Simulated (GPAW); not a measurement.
**Near-edge structure at the S K edge of NaYS2 (R-3m)**

What does one-electron theory with a core hole give for the S K edge of NaYS2 (R-3m)?

Method: X-ray absorption from dipole matrix elements to empty bands, plane-wave PAW LDA, in GPAW 26.7.0.

### Step 1. Set-up

Symmetry: R-3m, No. 166, trigonal system. Conventional cell: a = 3.960 Å, b = 3.960 Å, c = 19.867 Å, α = 90.00°, β = 90.00°, γ = 120.00°. Nearest to Y lie 6 S at 2.74 Å. S has 3 Y at 2.74 Å and 3 Na at 2.91 Å nearest. Na has 6 S at 2.91 Å nearest. Farther neighbours and most contacts between anions are not listed.

Coordinates:

```cif
data_structure
_symmetry_space_group_name_H-M 'R-3m:H'
_symmetry_Int_Tables_number 166
_cell_length_a 3.9604
_cell_length_b 3.9604
_cell_length_c 19.8670
_cell_angle_alpha 90.000
_cell_angle_beta 90.000
_cell_angle_gamma 120.000
_cell_volume 269.86
loop_
_atom_site_label
_atom_site_type_symbol
_atom_site_symmetry_multiplicity
_atom_site_Wyckoff_symbol
_atom_site_fract_x
_atom_site_fract_y
_atom_site_fract_z
_atom_site_occupancy
Y1 Y 3 b 0.33333 0.66667 0.16667 1
S1 S 6 c 0.66667 0.33333 0.09073 1
Na1 Na 3 a 0.00000 0.00000 0.00000 1
```

### Step 2. Ground state of the crystal

The ground state comes first: it tells whether the system has a gap, which decides how the excited electron is treated.

Input file scf.py:

```python
import numpy as np
from ase import Atoms
from ase.parallel import parprint, paropen
from gpaw import GPAW, PW, FermiDirac, Mixer, MixerDif, setup_paths
from gpaw.test import gen
setup_paths.insert(0, '.')
gen('S', name='nch1s', xcname='LDA', corehole=(1, 0, 0), write_xml=True)
from gpaw.mpi import world
world.barrier()

atoms = Atoms('YS2Na',
    cell=[[1.9802, 1.143269, 6.62233333],
     [-1.9802, 1.143269, 6.62233333],
     [0, -2.28653801, 6.62233333]],
    scaled_positions=[[0.5, 0.5, 0.5],
     [0.7574, 0.7574, 0.7574],
     [0.2426, 0.2426, 0.2426],
     [0, 0, 0]],
    pbc=True)
atoms.calc = calc = GPAW(legacy_gpaw=True, mode=PW(500), xc='LDA', setups={1: 'nch1s'},
    kpts={'size': (7, 7, 7), 'gamma': True}, occupations=FermiDirac(0.05),
    charge=0, mixer=Mixer(0.1, 5, 50), maxiter=150,
    convergence={'density': 0.0001}, txt='scf.txt')
energy = atoms.get_potential_energy() + calc.get_reference_energy()
ef = calc.get_fermi_level()
out = dict(energy=energy, fermi=ef, forces=atoms.get_forces().tolist())
parprint(f'all-electron energy {energy:.4f} eV, Fermi level {ef:.4f} eV')
ev = np.array([[calc.get_eigenvalues(k, s) for k in range(len(calc.get_ibz_k_points()))] for s in range(calc.get_number_of_spins())])
out['homo'], out['lumo'], out['counts'] = ev[ev < ef].max(), ev[ev > ef].min(), sorted(set((ev < ef).sum((0, 2)).tolist()))
out['filled'] = (ev[:, 0] < ef).sum(1).tolist()
import json
with paropen('out.json', 'w') as f:
    json.dump(out, f)
```

Run with:

```console
$ OMP_NUM_THREADS=1 mpirun -n 4 gpaw python scf.py
```

Numbers of over 12 decimals in the logs are rounded to 6 here.

The program printed:

```text
Input parameters:
  convergence: {density: 0.0001}
  kpts: {gamma: True,
         size: (7, 7, 7)}
  maxiter: 150
  mixer: {backend: pulay,
          beta: 0.1,
          method: separate,
          nmaxold: 5,
          weight: 50}
  mode: {ecut: 500.0,
         name: pw}
  occupations: {fixmagmom: False,
                name: fermi-dirac,
                width: 0.05}
  setups: {1: nch1s}

Initialize ...

[... PAW data sets ...]

Reference energy: -118035.762854  # eV

Spin-paired calculation

[... convergence settings ...]
Symmetries present (total): 2
  [... symmetry matrices ...]

343 k-points: 7 x 7 x 7 Monkhorst-Pack grid
100 k-points in the irreducible part of the Brillouin zone
       k-points in crystal coordinates                weights
   0:     0.00000000    0.00000000    0.00000000          1/343
   1:     0.00000000    0.00000000    0.14285714          2/343
   2:     0.00000000    0.00000000    0.28571429          2/343
   3:     0.00000000    0.00000000    0.42857143          2/343
   4:     0.14285714   -0.14285714    0.00000000          2/343
   5:     0.14285714   -0.14285714    0.14285714          4/343
   6:     0.14285714   -0.14285714    0.28571429          4/343
   7:     0.14285714   -0.14285714    0.42857143          4/343
   8:     0.14285714    0.00000000   -0.42857143          4/343
   9:     0.14285714    0.00000000   -0.28571429          4/343
          ...
  99:     0.42857143    0.42857143    0.42857143          2/343

Wave functions: Plane wave expansion
  Cutoff energy: 500.000 eV
  Number of coefficients (min, max): 2270, 2298
  Pulay-stress correction: 0.000000 eV/Ang^3 (de/decut=0.000000)
  Using FFTW library
  Wavefunction extrapolation:
    Improved wavefunction reuse through dual PAW basis

Occupation numbers: Fermi-Dirac:
  width: 0.0500  # eV

Eigensolver
   Davidson(niter=2)

Densities:
  Coarse grid: 40*40*40 grid
  Fine grid: 80*80*80 grid
  Total Charge: 0.000000

Density mixing:
  Method: separate
  Backend: pulay
  Linear mixing parameter: 0.1
  old densities: 5
  Width of damping distribution: 1.1
  Damping of long wavelength oscillations: 50

[... Hamiltonian set-up ...]
Number of atoms: 4
Number of atomic orbitals: 28
Number of bands in calculation: 22
Number of valence electrons: 30
Bands to converge: occupied

... initialized

Initializing position-dependent things.

Density initialized from atomic densities
Creating initial wave functions:
  22 bands from LCAO basis set

       S

       Y

       S

       Na

Atomic positions and initial magnetic moments

Positions:
   0 Y      0.000000   -0.000000    9.933500    ( 0.0000,  0.0000,  0.0000)
   1 S      0.000000   -0.000000   15.047266    ( 0.0000,  0.0000,  0.0000)
   2 S     -0.000000   -0.000000    4.819734    ( 0.0000,  0.0000,  0.0000)
   3 Na     0.000000    0.000000    0.000000    ( 0.0000,  0.0000,  0.0000)

Unit cell:
           periodic     x           y           z      points  spacing
  1. axis:    yes    1.980200    1.143269    6.622333    40     0.0845
  2. axis:    yes   -1.980200    1.143269    6.622333    40     0.0845
  3. axis:    yes    0.000000   -2.286538    6.622333    40     0.0845

  Lengths:   7.005966   7.005966   7.005966
  Angles:   32.836241  32.836241  32.836241

Effective grid spacing dv^(1/3) = 0.1120

iter:   1   -24.418479
iter:   2   -24.127223   -1.73  -1.12
iter:   3   -23.726015   -1.57  -1.20
iter:   4   -23.717612   -2.64  -1.50
iter:   5   -23.726610c  -2.25  -1.58
iter:   6   -23.715425c  -3.05  -2.14
iter:   7   -23.712983c  -4.00  -2.44
iter:   8   -23.712195c  -4.39  -2.70
iter:   9   -23.712156c  -4.56  -3.04
iter:  10   -23.712009c  -4.97  -3.08
iter:  11   -23.712010c  -6.07  -3.75
iter:  12   -23.712009c  -6.86  -3.84
iter:  13   -23.712008c  -7.22  -4.07c
iter:  14   -23.712008c  -8.16c -4.29c

Converged after 14 iterations.

Dipole moment: (0.000000, 0.000000, -0.000000) |e|*Ang

Energy contributions relative to reference atoms: (reference = -118035.762854)

Kinetic:        +17.027886
Potential:      -18.724133
External:        +0.000000
XC:             -21.860410
Entropy (-ST):   -0.000000
Local:           -0.155351
SIC:             +0.000000
--------------------------
Free energy:    -23.712008
Extrapolated:   -23.712008

Showing only first 2 kpts
 Kpt  Band  Eigenvalues  Occupancy
  0    13      3.46782    2.00000
  0    14      3.46782    2.00000
  0    15      6.82455    0.00000
  0    16      6.82455    0.00000

  1    13      3.23066    2.00000
  1    14      3.35129    2.00000
  1    15      6.67439    0.00000
  1    16      7.22878    0.00000

Fermi level: 4.47664

Gap: 2.158 eV
Transition (v -> c):
  (s=0, k=0, n=14, [0.00, 0.00, 0.00]) -> (s=0, k=95, n=15, [0.43, 0.43, -0.14])
Direct/indirect transitions are different
Direct gap: 2.968 eV
Transition at: (s=0, k=95, n=14, [0.43, 0.43, -0.14])

Forces in eV/Ang:
  0 Y     0.00000    0.00000    0.00000
  1 S     0.00000   -0.00000    0.20339
  2 S     0.00000    0.00000   -0.20339
  3 Na    0.00000   -0.00000    0.00000
Scalar-relativistic atomic LDA calculation for S (Sulfur, Z=16)
Core hole in 1s state (1s occupation: 2.0)
450 radial gridpoints.
|------------------------------------------------|
|------------------------------------------------|
[... the atom generator's iteration count ...]

Energy contributions:
-------------------------
Kinetic:     +398.923399
XC:           -24.210329
Potential:   -772.509196
-------------------------
Total:       -397.796126

state      eigenvalue         ekin         rmax
-----------------------------------------------
1s^2.0 :   -88.078630   121.519046        0.063
2s^2.0 :    -7.745453    18.438857        0.389
2p^6.0 :    -5.751715    17.606302        0.325
3s^2.0 :    -0.634959     2.788351        1.406
3p^4.0 :    -0.261139     1.948270        1.598
-----------------------------------------------
(units: Bohr and Hartree)

Generating PAW setup
Kinetic energy of the core from tauc = 386.637961197899
Cutoffs:
rc(s)=1.840
rc(p)=1.850
rc(d)=1.700
rc(vbar)=1.720
rc(comp)=1.430
rc(nct)=1.850

Kinetic energy of the core states: 385.553617
Charge: 0.0
Core electrons: 10.0
Valence electrons: 6.0
Pseudo-core charge: 0.059824
Shape function alpha=4.890
Pseudo-electron charge 6.430847
state    eigenvalue         norm
--------------------------------
3s(2) :    -0.634959     1.191395
*s    :     0.365041
3p(4) :    -0.261139     0.997058
*p    :     0.738861
*d    :     0.000000
--------------------------------

Diagonalizing with gridspacing h=0.050

state   all-electron     PAW
-------------------------------
3s:      -0.634959    -0.635587
3p:      -0.261139    -0.261554
*d:                    0.043150
*f:                    0.074695
-------------------------------
all-electron energy -118059.4749 eV, Fermi level 4.4766 eV
```

Wall time 41 s (4 MPI ranks of Intel Xeon 6975P-C (Granite Rapids), shared host); peak memory 0.3 GiB; 2.7 min of CPU time.

The mesh shows a gap of 2.16 eV, so the hole is first treated in a charged cell, without the excited electron.

### Step 3. Spectrum without a core hole, S atom 2

This cheap baseline ignores the attraction of the hole: it shows the absorber's empty states as they are in the ground state. The data set with a hole of occupation 0 only carries the core orbital.

The absorber has 3 Y at 2.74 Å and 3 Na at 2.91 Å (distorted octahedral, site symmetry 3m).

Input file xas.py:

```python
import numpy as np
from ase import Atoms
from ase.parallel import parprint, paropen
from gpaw import GPAW, PW, FermiDirac, Mixer, MixerDif, setup_paths
from gpaw.test import gen
setup_paths.insert(0, '.')
gen('S', name='nch1s', xcname='LDA', corehole=(1, 0, 0), write_xml=True)
from gpaw.mpi import world
world.barrier()

atoms = Atoms('YS2Na',
    cell=[[1.9802, 1.143269, 6.62233333],
     [-1.9802, 1.143269, 6.62233333],
     [0, -2.28653801, 6.62233333]],
    scaled_positions=[[0.5, 0.5, 0.5],
     [0.7574, 0.7574, 0.7574],
     [0.2426, 0.2426, 0.2426],
     [0, 0, 0]],
    pbc=True)
atoms.calc = calc = GPAW(legacy_gpaw=True, mode=PW(500), xc='LDA', setups={1: 'nch1s'},
    kpts={'size': (7, 7, 7), 'gamma': True}, occupations=FermiDirac(0.02),
    charge=0, mixer=Mixer(0.1, 5, 50), maxiter=150,
    convergence={'density': 0.0001}, txt='scf.txt')
energy = atoms.get_potential_energy() + calc.get_reference_energy()
ef = calc.get_fermi_level()
out = dict(energy=energy, fermi=ef, forces=atoms.get_forces().tolist())
parprint(f'all-electron energy {energy:.4f} eV, Fermi level {ef:.4f} eV')
ev = np.array([[calc.get_eigenvalues(k, s) for k in range(len(calc.get_ibz_k_points()))] for s in range(calc.get_number_of_spins())])
out['homo'], out['lumo'], out['counts'] = ev[ev < ef].max(), ev[ev > ef].min(), sorted(set((ev < ef).sum((0, 2)).tolist()))
out['filled'] = (ev[:, 0] < ef).sum(1).tolist()

from ase.units import Ha
from gpaw.xas import dipole_matrix_elements
nb = int(calc.get_number_of_electrons() / 2) + 62
top, nb = nb, nb + 8 + nb // 12
nscf = calc.fixed_density(kpts={'size': (4, 4, 4), 'gamma': True}, nbands=nb,
    convergence={'bands': top, 'eigenstates': 1e-5}, maxiter=60, txt='nscf.txt')
cell = atoms.cell.array
ops = [cell.T @ U.T @ np.linalg.inv(cell.T) for U in nscf.wfs.kd.symmetry.op_scc]
filled = [15]  # bands filled in the ground state, by spin
E = np.arange(-25, 34, 0.1)
fwhm = np.interp(E, [4, 25], [0.9, 3.5])
Y, X, zero, highest = 0, 0, 1e9, 1e9
for spin in range(nscf.get_number_of_spins()):
    wfs = nscf.wfs
    A = dipole_matrix_elements(wfs.setups[1])
    eps = np.zeros((wfs.kd.nibzkpts, nb))
    d = np.zeros((3, A.shape[1], wfs.kd.nibzkpts, nb), complex)
    for kpt in wfs.kpt_u:
        if kpt.s == spin and 1 in kpt.P_ani:
            eps[kpt.k] = kpt.eps_n * Ha
            d[:, :, kpt.k] = (kpt.weight * wfs.nspins / 2) ** 0.5 * np.inner(A, kpt.P_ani[1])
    world.sum(eps)
    world.sum(d)
    T = np.einsum('amkn,bmkn->abkn', d, d.conj()).real
    T = sum(np.einsum('ai,ijkn,bj->abkn', R, T, R) for R in ops) / len(ops)
    empty = np.ones_like(eps, bool) & (np.arange(nb) >= filled[spin])
    zero, highest = min(zero, eps[empty].min()), min(highest, eps[:, top - 1].min())
    lines = [(eps, T, empty)] if spin == 0 else lines + [(eps, T, empty)]
for eps, T, empty in lines:
    f = np.einsum('aakn->akn', T).reshape(3, -1)
    x = eps.ravel() - zero
    w = np.interp(x, E, fwhm) / 2.35482
    g = np.exp(-0.5 * ((E[:, None] - x) / w) ** 2) / (w * (2 * np.pi) ** 0.5)
    Y = Y + (f * empty.ravel()) @ g.T
    X = X + (f * ~empty.ravel()) @ g.T
out.update(E=E.round(2).tolist(), xas=Y.tolist(), xes=X.tolist(), zero=zero, valid=highest - zero, nk=len(eps), nb=nb)
for i in range(0, len(E), 10):
    parprint(f'{E[i]:7.2f}', *(f'{v:10.3e}' for v in Y[:, i]))
import json
with paropen('out.json', 'w') as f:
    json.dump(out, f)
```

Run with:

```console
$ OMP_NUM_THREADS=1 mpirun -n 4 gpaw python xas.py
```

The program printed:

```text
Input parameters:
  convergence: {density: 0.0001}
  kpts: {gamma: True,
         size: (7, 7, 7)}
  maxiter: 150
  mixer: {backend: pulay,
          beta: 0.1,
          method: separate,
          nmaxold: 5,
          weight: 50}
  mode: {ecut: 500.0,
         name: pw}
  occupations: {fixmagmom: False,
                name: fermi-dirac,
                width: 0.02}
  setups: {1: nch1s}

Initialize ...

[...]
*p    :     0.738861
*d    :     0.000000
--------------------------------

Diagonalizing with gridspacing h=0.050

state   all-electron     PAW
-------------------------------
3s:      -0.634959    -0.635587
3p:      -0.261139    -0.261554
*d:                    0.043150
*f:                    0.074695
-------------------------------
all-electron energy -118059.4749 eV, Fermi level 4.1772 eV
[...]
32.00  2.152e-06  2.152e-06  2.195e-06
  33.00  2.266e-06  2.266e-06  2.437e-06
[key lines of the parts left out:]
Converged after 14 iterations.
Dipole moment: (0.000000, 0.000000, -0.000000) |e|*Ang
Free energy:    -23.712008
Fermi level: 4.17715
```

It took 59 s on 4 MPI ranks; peak memory 0.39 GiB.

The S K spectrum, S atom 2, no core hole (energy from the lowest empty level; intensity scaled to a mean of 1 over the first 20 eV; polarised curves are means over the symmetry-equivalent atoms):

```csv
E (eV),isotropic,ε ⊥ c,ε ∥ c
-2.0,0.00,0.00,0.00
-1.5,0.00,0.00,0.00
-1.0,0.00,0.00,0.00
-0.5,0.02,0.00,0.05
0.0,0.11,0.04,0.25
0.5,0.24,0.13,0.45
1.0,0.38,0.29,0.56
1.5,0.69,0.61,0.83
2.0,0.76,0.73,0.81
2.5,0.65,0.63,0.69
3.0,0.68,0.73,0.59
3.5,1.11,1.39,0.55
4.0,1.34,1.67,0.68
4.5,1.07,1.08,1.04
5.0,1.18,0.99,1.57
5.5,1.33,1.06,1.85
6.0,1.57,1.32,2.08
6.5,1.97,1.91,2.10
7.0,1.92,2.02,1.71
7.5,1.60,1.71,1.37
8.0,1.40,1.52,1.17
8.5,1.37,1.50,1.09
9.0,1.25,1.37,1.01
9.5,0.98,1.05,0.86
10.0,0.77,0.78,0.75
10.5,0.71,0.70,0.72
11.0,0.77,0.78,0.74
11.5,0.89,0.93,0.79
12.0,1.04,1.11,0.91
12.5,1.16,1.19,1.08
13.0,1.16,1.10,1.26
13.5,1.04,0.89,1.35
14.0,0.89,0.69,1.30
14.5,0.80,0.60,1.19
15.0,0.79,0.65,1.06
15.5,0.84,0.77,0.97
16.0,0.91,0.91,0.91
16.5,0.96,1.03,0.84
17.0,0.97,1.08,0.76
17.5,0.94,1.06,0.69
18.0,0.88,0.99,0.65
18.5,0.83,0.90,0.67
19.0,0.80,0.83,0.73
19.5,0.81,0.80,0.83
20.0,0.83,0.79,0.92
20.5,0.85,0.80,0.96
21.0,0.85,0.80,0.95
21.5,0.82,0.80,0.88
22.0,0.78,0.78,0.79
22.5,0.73,0.74,0.71
23.0,0.69,0.71,0.66
23.5,0.67,0.68,0.65
24.0,0.68,0.67,0.69
24.5,0.72,0.70,0.76
25.0,0.80,0.76,0.86
25.5,0.90,0.86,0.98
26.0,1.02,0.99,1.08
26.5,1.14,1.13,1.16
27.0,1.23,1.25,1.19
27.5,1.28,1.33,1.17
28.0,1.27,1.35,1.11
28.5,1.22,1.31,1.03
29.0,1.13,1.22,0.94
29.5,1.02,1.10,0.86
30.0,0.91,0.97,0.79
30.5,0.82,0.85,0.74
31.0,0.75,0.77,0.71
31.5,0.71,0.72,0.70
32.0,0.70,0.70,0.71
```

Main maxima below 24 eV (height): 1.8 eV (0.77), 3.9 eV (1.37), 6.7 eV (2.02), 12.8 eV (1.17), 16.8 eV (0.97) and 20.7 eV (0.85). A K edge sees empty p states; the first features are S p mixed into the empty d states of the Y neighbours, and the broad ones above probably into the cations' higher empty bands.

The same matrix elements for filled bands give the S K emission of S atom 2 (ground-state approximation; energy from the lowest empty level, largest value 1):

```csv
E (eV),emission
-24.00,0.00
-23.25,0.00
-22.50,0.00
-21.75,0.00
-21.00,0.00
-20.25,0.00
-19.50,0.00
-18.75,0.00
-18.00,0.00
-17.25,0.00
-16.50,0.00
-15.75,0.00
-15.00,0.00
-14.25,0.00
-13.50,0.00
-12.75,0.00
-12.00,0.00
-11.25,0.00
-10.50,0.00
-9.75,0.00
-9.00,0.00
-8.25,0.00
-7.50,0.00
-6.75,0.00
-6.00,0.02
-5.25,0.24
-4.50,0.59
-3.75,0.97
-3.00,0.84
-2.25,0.40
-1.50,0.03
-0.75,0.00
0.00,0.00
0.75,0.00
1.50,0.00
2.25,0.00
3.00,0.00
```

Emission maxima: -3.6 eV (1.00).

### Step 4. Reference energy of the supercell

The photon energy needs a difference of total energies, so the cell and mesh of the coming hole run are first run without a hole.

Edit scf.py of step 2 so:

```diff
@@ -10,13 +10,21 @@
 
-atoms = Atoms('YS2Na',
-    cell=[[1.9802, 1.143269, 6.62233333],
-     [-1.9802, 1.143269, 6.62233333],
-     [0, -2.28653801, 6.62233333]],
-    scaled_positions=[[0.5, 0.5, 0.5],
-     [0.7574, 0.7574, 0.7574],
-     [0.2426, 0.2426, 0.2426],
-     [0, 0, 0]],
+atoms = Atoms('Y3S6Na3',
+    cell=[[0, 6.85961402, 0],
+     [5.9406, 3.42980701, 0],
+     [-1.9802, -1.143269, -6.62233333]],
+    scaled_positions=[[0, 0.5, 0.5],
+     [0.33333333, 0.83333333, 0.5],
+     [0.66666667, 0.16666667, 0.5],
+     [0, 0.2426, 0.7278],
+     [0.33333333, 0.57593333, 0.7278],
+     [0.66666667, 0.90926667, 0.7278],
+     [0, 0.7574, 0.2722],
+     [0.33333333, 0.09073333, 0.2722],
+     [0.66666667, 0.42406667, 0.2722],
+     [0, 0, 0],
+     [0.33333333, 0.33333333, 0],
+     [0.66666667, 0.66666667, 0]],
     pbc=True)
-atoms.calc = calc = GPAW(legacy_gpaw=True, mode=PW(500), xc='LDA', setups={1: 'nch1s'},
-    kpts={'size': (7, 7, 7), 'gamma': True}, occupations=FermiDirac(0.05),
+atoms.calc = calc = GPAW(legacy_gpaw=True, mode=PW(500), xc='LDA', setups={3: 'nch1s'},
+    kpts={'size': (2, 2, 2), 'gamma': True}, occupations=FermiDirac(0.02),
     charge=0, mixer=Mixer(0.1, 5, 50), maxiter=150,
```

Run with:

```console
$ OMP_NUM_THREADS=1 mpirun -n 4 gpaw python scf.py
```

The program printed:

```text
Input parameters:
  convergence: {density: 0.0001}
  kpts: {gamma: True,
         size: (2, 2, 2)}
  maxiter: 150
  mixer: {backend: pulay,
          beta: 0.1,
          method: separate,
          nmaxold: 5,
          weight: 50}
  mode: {ecut: 500.0,
         name: pw}
  occupations: {fixmagmom: False,
                name: fermi-dirac,
                width: 0.02}
  setups: {3: nch1s}

Initialize ...

[...]
3s(2) :    -0.634959     1.191395
*s    :     0.365041
3p(4) :    -0.261139     0.997058
*p    :     0.738861
*d    :     0.000000
--------------------------------

Diagonalizing with gridspacing h=0.050

state   all-electron     PAW
-------------------------------
3s:      -0.634959    -0.635587
3p:      -0.261139    -0.261554
*d:                    0.043150
*f:                    0.074695
-------------------------------
all-electron energy -354178.3733 eV, Fermi level 4.1521 eV
[key lines of the parts left out:]
Converged after 15 iterations.
Dipole moment: (0.000000, 0.000000, 0.000000) |e|*Ang
Free energy:    -71.084771
Fermi level: 4.15209
```

The job ended after 17 s (4 MPI ranks; peak memory 0.33 GiB).

Reference energy: -354178.373 eV with the cores included.

(Continued in part 2 of 3.)

[Banner, clock and machine lines of the logs are left out without a mark of their own.]

[Logs are printed without paths, hosts, clocks, repeated set-up lines and the standing remarks that a program may print on its own settings, such as how far it seeks lower states.]

[Hosts, paths, dates, database ids (printed as entryN), source tags and the programs' standing remarks are cut or masked in the printed files.]

[Lists of maxima count a maximum above −3 eV only where it reaches 4 % of the highest in the window and stands out from its surroundings by 2 % of it (1.5 % where it reaches 55 %); shoulders and weaker maxima are passed over, and of the rest the first, up to two pre-edge ones and the few strongest are named.]
